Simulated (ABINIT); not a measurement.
Related calculations, starting from SiO2 (Quartz).

```
Si O
1.0
     4.91580    0.00000    0.00000
    -2.45790    4.25721    0.00000
     0.00000    0.00000    5.40910
Si O
3 6
Cartesian
  2.6068 0.0000 1.8030
  -1.3034 2.2576 3.6061
  1.1545 1.9996 0.0000
  -0.2994 1.7633 4.7654
  1.0805 3.1163 1.1594
  -0.7811 3.6348 2.9624
  1.6768 0.6224 0.6437
  2.1585 2.4939 4.2497
  3.5384 1.1409 2.4467
```

The cell and positions come from the Crystallography Open Database and are kept as given unless a step says otherwise.

G0W0 on PBE (3×3×2 mesh, Godby-Needs plasmon pole), bands and screening cutoff raised together. Program: ABINIT 10.8.3.

```tsv
run	1000 / bands	G0W0 gap (eV)
420 bands, screening to 274.8 eV	2.381	8.752
296 bands, screening to 214.4 eV	3.378	8.688
143 bands, screening to 123.5 eV	6.993	8.552
102 bands, screening to 93.3 eV	9.804	8.519
73 bands, screening to 68.6 eV	13.7	8.643
```

Q: Fit the values against 1000 / bands by a straight line and predict the withheld run, 208 bands, screening to 164.9 eV (1000 / bands = 4.808). How good is the prediction?

Least squares: the means are x = 7.251 and y = 8.631 eV; Σ(x − x̄)(y − ȳ) = -0.9982 and Σ(x − x̄)² = 86.87, so the slope is -0.01149.

G0W0: 8.714 −0.01149 x eV, with an r.m.s. residual of 0.071 eV. It predicts 8.659 eV; the run gave 8.618 eV, a miss of −0.041 eV, 18 % of the range of the series. The form is too simple for this series: the cheapest rung is not yet where the law holds.

With all rows in place the slope between neighbours lies between -0.06417 and +0.03184, so the series is no line and its intercept is not to be trusted.

Limits: not at the basis limit; coarse k mesh.

Measured cost of this study's runs, whether or not they are used above (ABINIT, PBE, SiO2, 9 atoms, cutoff 36 Ha), all on 4 MPI ranks of Arm Neoverse V2, shared host:

| run | k-mesh | bands | screening cutoff | frequencies | wall time |
| --- | --- | --- | --- | --- | --- |
| SCF | 6×6×4 | – | – | – | 64 s |
| states at fixed density | 3×3×2 | 462 | – | – | 7.5 min |
| screening | 3×3×2 | 73 | 2.5 Ha | plasmon pole | 23 s |
| G0W0 self-energy | 3×3×2 | 73 | 2.5 Ha | plasmon pole | 5.2 s |
| screening | 3×3×2 | 102 | 3.4 Ha | plasmon pole | 38 s |
| G0W0 self-energy | 3×3×2 | 102 | 3.4 Ha | plasmon pole | 8.8 s |
| screening | 3×3×2 | 143 | 4.5 Ha | plasmon pole | 75 s |
| G0W0 self-energy | 3×3×2 | 143 | 4.5 Ha | plasmon pole | 23 s |
| screening | 3×3×2 | 208 | 6.1 Ha | plasmon pole | 2.4 min |
| G0W0 self-energy | 3×3×2 | 208 | 6.1 Ha | plasmon pole | 67 s |
| screening | 3×3×2 | 296 | 7.9 Ha | plasmon pole | 4.4 min |
| G0W0 self-energy | 3×3×2 | 296 | 7.9 Ha | plasmon pole | 3 min |
| screening | 3×3×2 | 420 | 10.1 Ha | plasmon pole | 10 min |
| G0W0 self-energy | 3×3×2 | 420 | 10.1 Ha | plasmon pole | 8.6 min |

Each time is that of one step. Some steps read the files of earlier runs, which need not all be listed here.

[Paths, hosts, dates, memory and timing lines, banners, echoed tables and standing remarks are left out of the program output.]

[Logs are printed without paths, hosts, clocks, repeated set-up lines and the standing remarks that a program may print on its own settings, such as how far it seeks lower states.]

[Runs of the session that timed out or met a known fault of the program may be left out.]

[Hosts, paths, dates, database ids (printed as entryN), source tags and the programs' standing remarks are cut or masked in the printed files.]

[G0W0 gaps are taken among the corrected bands and points alone; a level outside them can change the order at an edge.]

[Where the unnamed code stands beside ABINIT at settings called matched, ABINIT's density can come from a denser mesh and the files from another edition; pairs whose starting gaps differed by over 0.03 eV were left out, so agreement reads better than it is.]
